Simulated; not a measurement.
## Br_i (9-fold void) (+1) in a 72-atom cell of SrBr2 (Pnma)

Wanted: the geometry of Br_i (9-fold void) at charge +1 in SrBr2 (Pnma), and the states that it brings. We take a cell of 72 host atoms with 1 Br put in.

Method: plane-wave PAW DFT, PBEsol; relaxation and single points of a defect supercell at fixed charge in a uniform background.

### Step 1. The starting structure

The cell holds 73 atoms: 24 Sr and 49 Br. Cell: a = 11.228 Å, b = 14.057 Å, c = 15.403 Å, α = 90.0°, β = 90.0°, γ = 90.0°. It derives from SrBr2 (space group Pnma). Nearest the centre at fractional (0.345, 0.750, 0.435): Br73 at 0.00 Å, Br48 at 3.05 Å, Br72 at 3.05 Å, Sr26 at 3.07 Å, Sr50 at 3.07 Å, Br29 at 3.09 Å, Br53 at 3.09 Å, Br57 at 3.14 Å. The cell carries charge +1.

Screening for the image-charge correction: ε∞ = (3.26, 3.26, 3.29), ε0 = (6.43, 6.55, 6.35), from a response run on this crystal (DFPT, PBEsol) at that run's own cell.

The cell's shortest repeat is 11.2 Å.

### Step 2. Relaxing the atoms, PBEsol

Random displacements of about 0.05 Å break the site symmetry at the start, so that the relaxation can reach a distorted minimum if there is one. Forces are taken at one point at (¼, ¼, ¼). The cell holds 1 electron fewer than the neutral one, with a uniform background that keeps it neutral on the whole.

A first try with fixed occupations did not converge (60 cycles in all, 1.7 min). This run has a Fermi–Dirac width of 0.01 eV.

Contents of qp1.relax_smeared/input.yaml:

```yaml
crystal:
  lattice:
    - [11.2283681, 0.0, 0.0]
    - [0.0, 14.05668842, 0.0]
    - [0.0, 0.0, 15.40337918]
  atoms:
    - { symbol: Sr, position: [0.83182333, 0.08333333, 0.06814248] }
    - { symbol: Sr, position: [0.16817667, 0.25, 0.43185752] }
    - { symbol: Sr, position: [0.33182333, 0.08333333, 0.18185752] }
    - { symbol: Sr, position: [0.66817667, 0.25, 0.31814248] }
    - { symbol: Br, position: [0.39045606, 0.25, 0.3088114] }
    - { symbol: Br, position: [0.60954394, 0.08333333, 0.1911886] }
    - { symbol: Br, position: [0.12491414, 0.08333333, 0.3099641] }
    - { symbol: Br, position: [0.10954394, 0.08333333, 0.0588114] }
    - { symbol: Br, position: [0.62491414, 0.08333333, 0.4400359] }
    - { symbol: Br, position: [0.87508586, 0.25, 0.1900359] }
    - { symbol: Br, position: [0.89045606, 0.25, 0.4411886] }
    - { symbol: Br, position: [0.37508586, 0.25, 0.0599641] }
    - { symbol: Sr, position: [0.83182333, 0.08333333, 0.56814248] }
    - { symbol: Sr, position: [0.16817667, 0.25, 0.93185752] }
    - { symbol: Sr, position: [0.33182333, 0.08333333, 0.68185752] }
    - { symbol: Sr, position: [0.66817667, 0.25, 0.81814248] }
    - { symbol: Br, position: [0.39045606, 0.25, 0.8088114] }
    - { symbol: Br, position: [0.60954394, 0.08333333, 0.6911886] }
    - { symbol: Br, position: [0.12491414, 0.08333333, 0.8099641] }
    - { symbol: Br, position: [0.10954394, 0.08333333, 0.5588114] }
    - { symbol: Br, position: [0.62491414, 0.08333333, 0.9400359] }
    - { symbol: Br, position: [0.87508586, 0.25, 0.6900359] }
    - { symbol: Br, position: [0.89045606, 0.25, 0.9411886] }
    - { symbol: Br, position: [0.37508586, 0.25, 0.5599641] }
    - { symbol: Sr, position: [0.83182333, 0.41666667, 0.06814248] }
    - { symbol: Sr, position: [0.16817667, 0.58333333, 0.43185752] }
    - { symbol: Sr, position: [0.33182333, 0.41666667, 0.18185752] }
    - { symbol: Sr, position: [0.66817667, 0.58333333, 0.31814248] }
    - { symbol: Br, position: [0.39045606, 0.58333333, 0.3088114] }
    - { symbol: Br, position: [0.60954394, 0.41666667, 0.1911886] }
    - { symbol: Br, position: [0.12491414, 0.41666667, 0.3099641] }
    - { symbol: Br, position: [0.10954394, 0.41666667, 0.0588114] }
    - { symbol: Br, position: [0.62491414, 0.41666667, 0.4400359] }
    - { symbol: Br, position: [0.87508586, 0.58333333, 0.1900359] }
    - { symbol: Br, position: [0.89045606, 0.58333333, 0.4411886] }
    - { symbol: Br, position: [0.37508586, 0.58333333, 0.0599641] }
    - { symbol: Sr, position: [0.83182333, 0.41666667, 0.56814248] }
    - { symbol: Sr, position: [0.16817667, 0.58333333, 0.93185752] }
    - { symbol: Sr, position: [0.33182333, 0.41666667, 0.68185752] }
    - { symbol: Sr, position: [0.66817667, 0.58333333, 0.81814248] }
    - { symbol: Br, position: [0.39045606, 0.58333333, 0.8088114] }
    - { symbol: Br, position: [0.60954394, 0.41666667, 0.6911886] }
    - { symbol: Br, position: [0.12491414, 0.41666667, 0.8099641] }
    - { symbol: Br, position: [0.10954394, 0.41666667, 0.5588114] }
    - { symbol: Br, position: [0.62491414, 0.41666667, 0.9400359] }
    - { symbol: Br, position: [0.87508586, 0.58333333, 0.6900359] }
    - { symbol: Br, position: [0.89045606, 0.58333333, 0.9411886] }
    - { symbol: Br, position: [0.37508586, 0.58333333, 0.5599641] }
    - { symbol: Sr, position: [0.83182333, 0.75, 0.06814248] }
    - { symbol: Sr, position: [0.16817667, 0.91666667, 0.43185752] }
    - { symbol: Sr, position: [0.33182333, 0.75, 0.18185752] }
    - { symbol: Sr, position: [0.66817667, 0.91666667, 0.31814248] }
    - { symbol: Br, position: [0.39045606, 0.91666667, 0.3088114] }
    - { symbol: Br, position: [0.60954394, 0.75, 0.1911886] }
    - { symbol: Br, position: [0.12491414, 0.75, 0.3099641] }
    - { symbol: Br, position: [0.10954394, 0.75, 0.0588114] }
    - { symbol: Br, position: [0.62491414, 0.75, 0.4400359] }
    - { symbol: Br, position: [0.87508586, 0.91666667, 0.1900359] }
    - { symbol: Br, position: [0.89045606, 0.91666667, 0.4411886] }
    - { symbol: Br, position: [0.37508586, 0.91666667, 0.0599641] }
    - { symbol: Sr, position: [0.83182333, 0.75, 0.56814248] }
    - { symbol: Sr, position: [0.16817667, 0.91666667, 0.93185752] }
    - { symbol: Sr, position: [0.33182333, 0.75, 0.68185752] }
    - { symbol: Sr, position: [0.66817667, 0.91666667, 0.81814248] }
    - { symbol: Br, position: [0.39045606, 0.91666667, 0.8088114] }
    - { symbol: Br, position: [0.60954394, 0.75, 0.6911886] }
    - { symbol: Br, position: [0.12491414, 0.75, 0.8099641] }
    - { symbol: Br, position: [0.10954394, 0.75, 0.5588114] }
    - { symbol: Br, position: [0.62491414, 0.75, 0.9400359] }
    - { symbol: Br, position: [0.87508586, 0.91666667, 0.6900359] }
    - { symbol: Br, position: [0.89045606, 0.91666667, 0.9411886] }
    - { symbol: Br, position: [0.37508586, 0.91666667, 0.5599641] }
    - { symbol: Br, position: [0.345408, 0.75, 0.435456] }
  host:
    repeats: [1, 3, 2]
    atoms:
      - { symbol: Sr, position: [0.83182333, 0.25, 0.13628497] }
      - { symbol: Sr, position: [0.16817667, 0.75, 0.86371503] }
      # ... 10 more atoms of the perfect host
total_charge: 1
basis:
  ecutwfc: 420
  xc_grid: 2
hamiltonian:
  xc: pbesol
  pseudopotentials: { kind: paw, paw: { folder: soft_1 }, xc_functional: pbe }
kpoints:
  mp_grid: { grid: [1, 1, 1], shift: [0.25, 0.25, 0.25] }
scf:
  occupations: { method: fermi_dirac, width: 0.01 }
  max_iter: 60
output:
  forces: true
  charged_corrections:
    epsilon: [3.26, 3.26, 3.29]
    static_epsilon: [6.43, 6.55, 6.35]
    defect_position: [0.345408, 0.75, 0.435456]
relax:
  f_tol: 0.02
  max_steps: 80
  random_displacement: { amplitude: 0.05, seed: 42 }
checkpoint:
  write: "../qp1.relax_smeared.run"
  compress: false
  write_wavefunctions: true
  write_every: 100000
```

On the command line:

```sh
> dft run input.yaml --threads 4 --pin off --max-ram 15073MiB --backend cpu --events-out ev --progress --plain --runs-dir out
```

Numbers of over 12 decimals in the logs are rounded to 6 here.

Output:

```text
[... repeated set-up lines and file paths are left out, and long positions are rounded to six places ...]
Engine: dft, x86_64-unknown-linux-gnu
Pseudopotentials: kind: paw
Pseudopotential: Sr, paw, valence charge 10, recommended cutoff 420 eV (normal), soft_1/Sr.paw
Pseudopotential: Br, paw, valence charge 7, recommended cutoff 420 eV (normal), soft_1/Br.paw
Functional definition: PBEsol
  exchange = pbesol_x
  correlation = pbesol_c
Crystal: 73 atoms, lattice volume = 2431.172 Å³
Basis set: ecut = 420 eV, 47533 PW (Γ), exchange–correlation on 160×192×216 points (8 copies of the dense FFT grid, shifted against one another)
Bands: 364, of which v1, the nominal top of the filled ones, is band 291 counted from 1 (290 counted from 0)
Symmetry: 1 space group operations
k-points: 1
Non-local potential: Sr, projectors of the file, l = 0: 3, l = 1: 2, l = 2: 2
Non-local potential: Br, projectors of the file, l = 0: 2, l = 1: 2, l = 2: 2
PAW form: soft (Blöchl's): semilocal exchange-correlation on the pseudo side does not see the compensation charge
PAW frozen core: Sr, regenerated for the run's functional, and the local potential with it (the file was generated under x = pbe(κ = 0.804, μ = 0.219515), c = pbe(β = 0.066725))
PAW frozen core: Br, regenerated for the run's functional, and the local potential with it (the file was generated under x = pbe(κ = 0.804, μ = 0.219515), c = pbe(β = 0.066725))
PAW one-centre angular grid: Sr, 110 points (default); XC on 64 Gauss nodes
PAW one-centre angular grid: Br, 110 points (default); XC on 64 Gauss nodes
Initial density: superposition of atomic densities (chi_scale 0.1, normalization cell, long waves kept (reshape's long-wave potential 0.21 eV rms))
Initial wavefunctions: pseudopotential atomic-orbital guess
Functional: x = pbesol(κ = 0.804, μ = 0.123457), c = pbesol(β = 0.046)
SCF iter   1: F=—  HF=-218095.533570 eV  |F-HF|=—  |Δ(HF+E_count)|=         —  Δρ=4.02e-2  dr2=1.11e2  ethr=3.10e-3  ⟨swp⟩=12.0  Hψ=2396  notcnv=0  defer=17
preconditioner: auto → Resta (q_TF=auto, 2.150 Å⁻¹)  ε∞=6.1  [insulator: Δε(μ)=0.398 eV  Ē_g=5.738 eV  σ=0.010 eV  W_gap=1.00  n_scr=408 (ndim 8)  ℏωp=12.9 eV  f_vac=0.012  D(μ)=0.00/eV (n_scr^D=0)  ε∞_Penn≈6.1]
SCF iter   2: F=—  HF=-218065.837551 eV  |F-HF|=—  |Δ(HF+E_count)|=    2.97e1  Δρ=1.75e-2  dr2=2.38e1  ethr=3.10e-3  ⟨swp⟩=4.0  Hψ=750  notcnv=0  defer=60
SCF iter   3: F=—  HF=-218058.075711 eV  |F-HF|=—  |Δ(HF+E_count)|=    7.76e0  Δρ=1.07e-2  dr2=6.34e0  ethr=3.10e-3  ⟨swp⟩=5.0  Hψ=727  notcnv=0  defer=66
SCF iter   4: F=—  HF=-218057.097926 eV  |F-HF|=—  |Δ(HF+E_count)|=   9.78e-1  Δρ=5.79e-3  dr2=1.05e0  ethr=1.09e-3  ⟨swp⟩=4.0  Hψ=701  notcnv=0  defer=66
SCF iter   5: F=—  HF=-218057.053137 eV  |F-HF|=—  |Δ(HF+E_count)|=   4.48e-2  Δρ=5.86e-3  dr2=1.34e0  ethr=1.81e-4  ⟨swp⟩=3.0  Hψ=698  notcnv=0  defer=66
SCF iter   6: F=—  HF=-218056.985640 eV  |F-HF|=—  |Δ(HF+E_count)|=   6.75e-2  Δρ=4.00e-3  dr2=7.75e-1  ethr=1.81e-4  ⟨swp⟩=1.0  Hψ=298  notcnv=0  defer=66
SCF iter   7: F=—  HF=-218056.968664 eV  |F-HF|=—  |Δ(HF+E_count)|=   1.70e-2  Δρ=2.03e-3  dr2=1.58e-1  ethr=1.33e-4  ⟨swp⟩=2.0  Hψ=299  notcnv=0  defer=66
SCF iter   8: F=—  HF=-218056.961718 eV  |F-HF|=—  |Δ(HF+E_count)|=   6.95e-3  Δρ=1.65e-3  dr2=1.26e-1  ethr=2.71e-5  ⟨swp⟩=5.0  Hψ=507  notcnv=0  defer=66
SCF iter   9: F=—  HF=-218056.957248 eV  |F-HF|=—  |Δ(HF+E_count)|=   4.47e-3  Δρ=1.00e-3  dr2=5.04e-2  ethr=2.16e-5  ⟨swp⟩=2.0  Hψ=299  notcnv=0  defer=66
SCF iter  10: F=—  HF=-218056.955154 eV  |F-HF|=—  |Δ(HF+E_count)|=   2.09e-3  Δρ=1.16e-3  dr2=5.34e-2  ethr=8.65e-6  ⟨swp⟩=2.0  Hψ=493  notcnv=0  defer=66
SCF iter  11: F=—  HF=-218056.953070 eV  |F-HF|=—  |Δ(HF+E_count)|=   2.08e-3  Δρ=8.23e-4  dr2=3.47e-2  ethr=8.65e-6  ⟨swp⟩=1.0  Hψ=298  notcnv=0  defer=66
SCF iter  12: F=—  HF=-218056.950433 eV  |F-HF|=—  |Δ(HF+E_count)|=   2.64e-3  Δρ=8.74e-4  dr2=3.07e-2  ethr=5.95e-6  ⟨swp⟩=6.0  Hψ=514  notcnv=0  defer=66
SCF iter  13: F=—  HF=-218056.948594 eV  |F-HF|=—  |Δ(HF+E_count)|=   1.84e-3  Δρ=5.35e-4  dr2=1.51e-2  ethr=5.28e-6  ⟨swp⟩=1.0  Hψ=298  notcnv=0  defer=66
SCF iter  14: F=—  HF=-218056.947688 eV  |F-HF|=—  |Δ(HF+E_count)|=   9.06e-4  Δρ=2.15e-4  dr2=2.93e-3  ethr=2.59e-6  ⟨swp⟩=2.0  Hψ=299  notcnv=0  defer=66
SCF iter  15: F=—  HF=-218056.947778 eV  |F-HF|=—  |Δ(HF+E_count)|=   9.00e-5  Δρ=1.89e-4  dr2=2.53e-3  ethr=5.03e-7  ⟨swp⟩=5.0  Hψ=434  notcnv=0  defer=66
SCF iter  16: F=—  HF=-218056.947608 eV  |F-HF|=—  |Δ(HF+E_count)|=   1.70e-4  Δρ=1.29e-4  dr2=1.29e-3  ethr=4.34e-7  ⟨swp⟩=1.0  Hψ=298  notcnv=0  defer=66
SCF iter  17: F=—  HF=-218056.947559 eV  |F-HF|=—  |Δ(HF+E_count)|=   4.89e-5  Δρ=1.14e-4  dr2=1.03e-3  ethr=2.21e-7  ⟨swp⟩=1.0  Hψ=298  notcnv=0  defer=66
SCF iter  18: F=—  HF=-218056.947524 eV  |F-HF|=—  |Δ(HF+E_count)|=   3.56e-5  Δρ=1.12e-4  dr2=9.07e-4  ethr=1.77e-7  ⟨swp⟩=1.0  Hψ=298  notcnv=0  defer=66
SCF iter  19: F=—  HF=-218056.947498 eV  |F-HF|=—  |Δ(HF+E_count)|=   2.61e-5  Δρ=9.08e-5  dr2=7.28e-4  ethr=1.56e-7  ⟨swp⟩=1.0  Hψ=298  notcnv=0  defer=66
SCF iter  20: F=—  HF=-218056.947475 eV  |F-HF|=—  |Δ(HF+E_count)|=   2.29e-5  Δρ=7.26e-5  dr2=5.68e-4  ethr=1.25e-7  ⟨swp⟩=1.0  Hψ=298  notcnv=0  defer=66
SCF iter  21: F=—  HF=-218056.947448 eV  |F-HF|=—  |Δ(HF+E_count)|=   2.67e-5  Δρ=6.98e-5  dr2=4.56e-4  ethr=9.75e-8  ⟨swp⟩=2.0  Hψ=365  notcnv=0  defer=66
SCF iter  22: F=—  HF=-218056.947430 eV  |F-HF|=—  |Δ(HF+E_count)|=   1.80e-5  Δρ=6.10e-5  dr2=3.24e-4  ethr=7.84e-8  ⟨swp⟩=1.0  Hψ=298  notcnv=0  defer=66
SCF iter  23: F=—  HF=-218056.947422 eV  |F-HF|=—  |Δ(HF+E_count)|=   8.24e-6  Δρ=4.26e-5  dr2=1.75e-4  ethr=5.57e-8  ⟨swp⟩=1.0  Hψ=298  notcnv=0  defer=66
SCF iter  24: F=—  HF=-218056.947416 eV  |F-HF|=—  |Δ(HF+E_count)|=   5.86e-6  Δρ=3.81e-5  dr2=1.47e-4  ethr=3.00e-8  ⟨swp⟩=1.0  Hψ=298  notcnv=0  defer=66
SCF iter  25: F=—  HF=-218056.947410 eV  |F-HF|=—  |Δ(HF+E_count)|=   5.99e-6  Δρ=3.71e-5  dr2=1.03e-4  ethr=2.53e-8  ⟨swp⟩=2.0  Hψ=299  notcnv=0  defer=66
SCF iter  26: F=—  HF=-218056.947408 eV  |F-HF|=—  |Δ(HF+E_count)|=   2.29e-6  Δρ=2.65e-5  dr2=4.26e-5  ethr=1.77e-8  ⟨swp⟩=2.0  Hψ=299  notcnv=0  defer=66
SCF iter  27: F=—  HF=-218056.947405 eV  |F-HF|=—  |Δ(HF+E_count)|=   2.78e-6  Δρ=1.26e-5  dr2=1.79e-5  ethr=7.32e-9  ⟨swp⟩=2.0  Hψ=493  notcnv=0  defer=66
SCF iter  28: F=—  HF=-218056.947403 eV  |F-HF|=—  |Δ(HF+E_count)|=   1.93e-6  Δρ=1.95e-5  dr2=1.52e-5  ethr=1.72e-9  ⟨swp⟩=4.0  Hψ=939  notcnv=0
SCF iter  29: F=—  HF=-218056.947403 eV  |F-HF|=—  |Δ(HF+E_count)|=   1.89e-7  Δρ=1.42e-5  dr2=1.00e-5  ethr=2.62e-9  ⟨swp⟩=2.0  Hψ=493  notcnv=0  defer=66
[...]
relax step   5: F+E_penalty+E_count = -218057.77798623 eV  Δ(F+E_penalty+E_count) = -6.772e-2 eV  max|allowed force component| = 4.102e-1 eV/Å  Δτ_max = 0.1276 Å  (5 SCF iters, dr2 threshold 1.00e-4 eV, accepted)
relax step   6: F+E_penalty+E_count = -218057.83591370 eV  Δ(F+E_penalty+E_count) = -5.793e-2 eV  max|allowed force component| = 8.991e-2 eV/Å  Δτ_max = 0.0801 Å  (5 SCF iters, dr2 threshold 1.00e-4 eV, accepted)
relax step   7: F+E_penalty+E_count = -218057.82826482 eV  Δ(F+E_penalty+E_count) = +7.649e-3 eV  max|allowed force component| = 2.703e-1 eV/Å  Δτ_max = 0.2000 Å  (8 SCF iters, dr2 threshold 5.05e-7 eV, rejected (line search))
relax step   8: F+E_penalty+E_count = -218057.85629948 eV  Δ(F+E_penalty+E_count) = -2.039e-2 eV  max|allowed force component| = 6.023e-2 eV/Å  Δτ_max = 0.0967 Å  (8 SCF iters, accepted)
relax step   9: F+E_penalty+E_count = -218057.87667233 eV  Δ(F+E_penalty+E_count) = -2.037e-2 eV  max|allowed force component| = 1.119e-1 eV/Å  Δτ_max = 0.1000 Å  (8 SCF iters, accepted)
relax step  10: F+E_penalty+E_count = -218057.90040437 eV  Δ(F+E_penalty+E_count) = -2.373e-2 eV  max|allowed force component| = 1.653e-1 eV/Å  Δτ_max = 0.1459 Å  (7 SCF iters, dr2 threshold 5.61e-6 eV, accepted)
relax step  11: F+E_penalty+E_count = -218057.95009943 eV  Δ(F+E_penalty+E_count) = -4.970e-2 eV  max|allowed force component| = 1.717e-1 eV/Å  Δτ_max = 0.1941 Å  (6 SCF iters, dr2 threshold 2.73e-5 eV, accepted)
relax step  12: F+E_penalty+E_count = -218057.98305192 eV  Δ(F+E_penalty+E_count) = -3.295e-2 eV  max|allowed force component| = 4.692e-1 eV/Å  Δτ_max = 0.1949 Å  (6 SCF iters, dr2 threshold 2.95e-5 eV, accepted)
relax step  13: F+E_penalty+E_count = -218058.02832107 eV  Δ(F+E_penalty+E_count) = -4.527e-2 eV  max|allowed force component| = 3.941e-1 eV/Å  Δτ_max = 0.1360 Å  (5 SCF iters, dr2 threshold 1.00e-4 eV, accepted)
relax step  14: F+E_penalty+E_count = -218058.12118199 eV  Δ(F+E_penalty+E_count) = -9.286e-2 eV  max|allowed force component| = 1.888e-1 eV/Å  Δτ_max = 0.2000 Å  (6 SCF iters, dr2 threshold 1.00e-4 eV, accepted)
relax step  15: F+E_penalty+E_count = -218058.13974281 eV  Δ(F+E_penalty+E_count) = -1.856e-2 eV  max|allowed force component| = 1.102e-1 eV/Å  Δτ_max = 0.1373 Å  (6 SCF iters, dr2 threshold 8.18e-6 eV, accepted)
relax step  16: F+E_penalty+E_count = -218058.15133869 eV  Δ(F+E_penalty+E_count) = -1.160e-2 eV  max|allowed force component| = 3.595e-2 eV/Å  Δτ_max = 0.0416 Å  (5 SCF iters, dr2 threshold 2.79e-6 eV, accepted)
SCF iter   1: F=—  HF=-218058.152729 eV  |F-HF|=—  |Δ(HF+E_count)|=         —  Δρ=2.69e-4  dr2=3.81e-3  ethr=7.99e-6  ⟨swp⟩=6.0  Hψ=877  notcnv=0  defer=67
SCF iter   2: F=—  HF=-218058.152052 eV  |F-HF|=—  |Δ(HF+E_count)|=   6.77e-4  Δρ=1.19e-4  dr2=4.00e-4  ethr=6.55e-7  ⟨swp⟩=2.0  Hψ=687  notcnv=0  defer=67
SCF iter   3: F=—  HF=-218058.151965 eV  |F-HF|=—  |Δ(HF+E_count)|=   8.75e-5  Δρ=5.32e-5  dr2=7.46e-5  ethr=6.87e-8  ⟨swp⟩=2.0  Hψ=528  notcnv=0  defer=67
SCF iter   4: F=—  HF=-218058.152202 eV  |F-HF|=—  |Δ(HF+E_count)|=   2.38e-4  Δρ=1.35e-5  dr2=4.14e-6  ethr=1.28e-8  ⟨swp⟩=2.0  Hψ=564  notcnv=0  defer=67
SCF iter   5: F=—  HF=-218058.152204 eV  |F-HF|=—  |Δ(HF+E_count)|=   1.26e-6  Δρ=2.27e-6  dr2=1.87e-7  ethr=7.11e-10  ⟨swp⟩=2.0  Hψ=588  notcnv=0  defer=67
SCF iter   6: F=-218058.152204 eV  HF=-218058.152204 eV  |F-HF|=1.96e-8  |Δ(HF+E_count)|=   1.57e-7  Δρ=7.18e-7  dr2=2.24e-8  ethr=1.72e-11  ⟨swp⟩=4.0  Hψ=1217  notcnv=0
SCF 17 converged in 6 iterations: F = -218058.152204 eV  dr2 = 2.24e-8
relax step  17: F+E_penalty+E_count = -218058.15220382 eV  Δ(F+E_penalty+E_count) = -8.651e-4 eV  max|allowed force component| = 1.423e-2 eV/Å  Δτ_max = 0.0119 Å  (6 SCF iters, accepted)
NSCF: frozen V_eff on 1 k-points
the band table was solved once a step of the walk had ended and its energy, with any forces and stress, was formed, with the checks that follow a solve (1723 applications of the Hamiltonian). They found nothing against the state; [...]
SCF converged after 6 iterations
Free energy (F): -218058.152204 eV
Harris-Foulkes:  -218058.152204 eV  (|F-HF|=1.96e-8)
Internal energy: -218058.152204 eV  (E = F + TS)
E sigma→0 (E₀):  -218058.152204 eV
Fermi energy:    3.710489 eV
--- Per-component energies (eV) ---
  E_band       = -3686.931824
  E_kinetic    = 12059.860745
  E_local      = -28706.416790  (includes V_loc(G=0)·N_el)
  E_nonlocal   = 8165.941666
  E_hartree    = 7596.616000
  E_xc         = -13741.187490
  E_vxc        = -9097.978903  (∫ρ·V_xc dr)
  E_paw        = -174541.887395  (= ΣΔE_a)
  E_vpaw       = -1301.570212  (= ΣTr[D̂ρ^β])
  E_aug_tail   = -0.000404  (compensation charges beyond the density's cutoff)
  E_ewald      = -28898.824161
  E_core_change = 7.745625  (= ΣΔE_core)
  E_smearing   = -0.000000  (= −TS)
  E_closure    = 0.000000  (closes the sum)
  E_deformation_potential = 10.900556  (in the stress; not in F)
  Σ components = -218058.152204   (vs F -218058.152204, Δ=0.00e0)
--- Forces (eV/Å), atoms counted from 1 ---
  atom   1  Sr    -0.00056388    -0.00202315    -0.00027131
  atom   2  Sr     0.00074665     0.00050412    -0.00149559
  [... 23 atoms left out ...]
  atom  26  Sr     0.00960887     0.00254494    -0.00179187
  [... 2 atoms left out ...]
  atom  29  Br     0.00259346     0.00971056     0.01180338
  [... 18 atoms left out ...]
  atom  48  Br    -0.00085228    -0.00105906     0.00411349
  [... 1 atom left out ...]
  atom  50  Sr     0.00574133    -0.00067892    -0.00736311
  [... 2 atoms left out ...]
  atom  53  Br     0.00112865     0.00245041     0.00691879
  [... 1 atom left out ...]
  atom  55  Br    -0.00845918    -0.00638097     0.00316862
  [... 1 atom left out ...]
  atom  57  Br     0.01422629    -0.00104909     0.00631137
  [... 10 atoms left out ...]
  atom  68  Br     0.00286116    -0.00387928    -0.00306570
  [... 3 atoms left out ...]
  atom  72  Br     0.00167444    -0.00345958     0.00014048
  atom  73  Br    -0.00339539     0.00244839    -0.01338569
  max |Σ_I F_I| component: 3.30e-5 eV/Å
--- Charged-cell corrections in eV (Makov–Payne, q = +1.000 e, ε = [6.430, 6.550, 6.350]) ---
  F (periodic)     = -218058.152204  (uncorrected; the corrections below are reported, never added to it)
  E_corr1          = +0.229233  (monopole, q²α_M/2ε̄L, of the cell on which ε is isotropic)
  F Makov-Payne    = -218057.922971  (F + E_corr1; no measured alignment; for a localised charge, not one spread in a band: unchecked)
  no potential alignment in this run, which stands beside a crystal: run the host's input off dft write-host-input, and read the two finished runs by dft place-levels (neither reads a slab, a wire or a sheet, whose cell leaves a vacuum)
--- Band table (eV) ---
  k-point 0: bands = ["-30.4935", "-30.4505", "-30.4470", "-30.3821", [... 356 left out ...] "9.6318", "9.6511", "9.6666", "9.6874"]
--- Relaxed structure (17 steps of the walk, 16 accepted, 0 SCFs on fresh bases) ---
  F+E_penalty+E_count = -218058.15220382 eV   max|allowed force component| = 1.423e-2 eV/Å
  atoms:
    - { symbol: Sr, position: [0.833135, 0.085071, 0.068371] }
    - { symbol: Sr, position: [0.165189, 0.250194, 0.429365] }
    [... 23 atoms left out ...]
    - { symbol: Sr, position: [0.171874, 0.571092, 0.437388] }
    [... 2 atoms left out ...]
    - { symbol: Br, position: [0.391965, 0.556147, 0.299082] }
    [... 18 atoms left out ...]
    - { symbol: Br, position: [0.376189, 0.577383, 0.565394] }
    [... 1 atom left out ...]
    - { symbol: Sr, position: [0.172460, 0.929468, 0.437709] }
    [... 2 atoms left out ...]
    - { symbol: Br, position: [0.392208, 0.943975, 0.299011] }
    [... 1 atom left out ...]
    - { symbol: Br, position: [0.144442, 0.750597, 0.318103] }
    [... 1 atom left out ...]
    - { symbol: Br, position: [0.565880, 0.750108, 0.443282] }
    [... 10 atoms left out ...]
    - { symbol: Br, position: [0.118599, 0.750528, 0.558354] }
    [... 3 atoms left out ...]
    - { symbol: Br, position: [0.376677, 0.923304, 0.565526] }
    - { symbol: Br, position: [0.353198, 0.750165, 0.398151] }
```

The job ended after 9.2 min (4 threads of Intel Xeon Platinum 8259CL at 2.50GHz (Skylake/Cascade Lake), shared host; peak memory 4.5 GiB).

(Part 1 of 2 ends here.)

[Logs are printed without paths, hosts, clocks, repeated set-up lines and the standing remarks that a program may print on its own settings, such as how far it seeks lower states.]

[Hosts, paths, dates, database ids (printed as entryN), source tags and the programs' standing remarks are cut or masked in the printed files.]

[A defect's name tells the site on which it was built; relaxed atoms can leave that site.]

[For some hosts the program warned that the k-mesh of the response run may be too coarse for force constants and the static dielectric constant; such warnings are not shown here.]
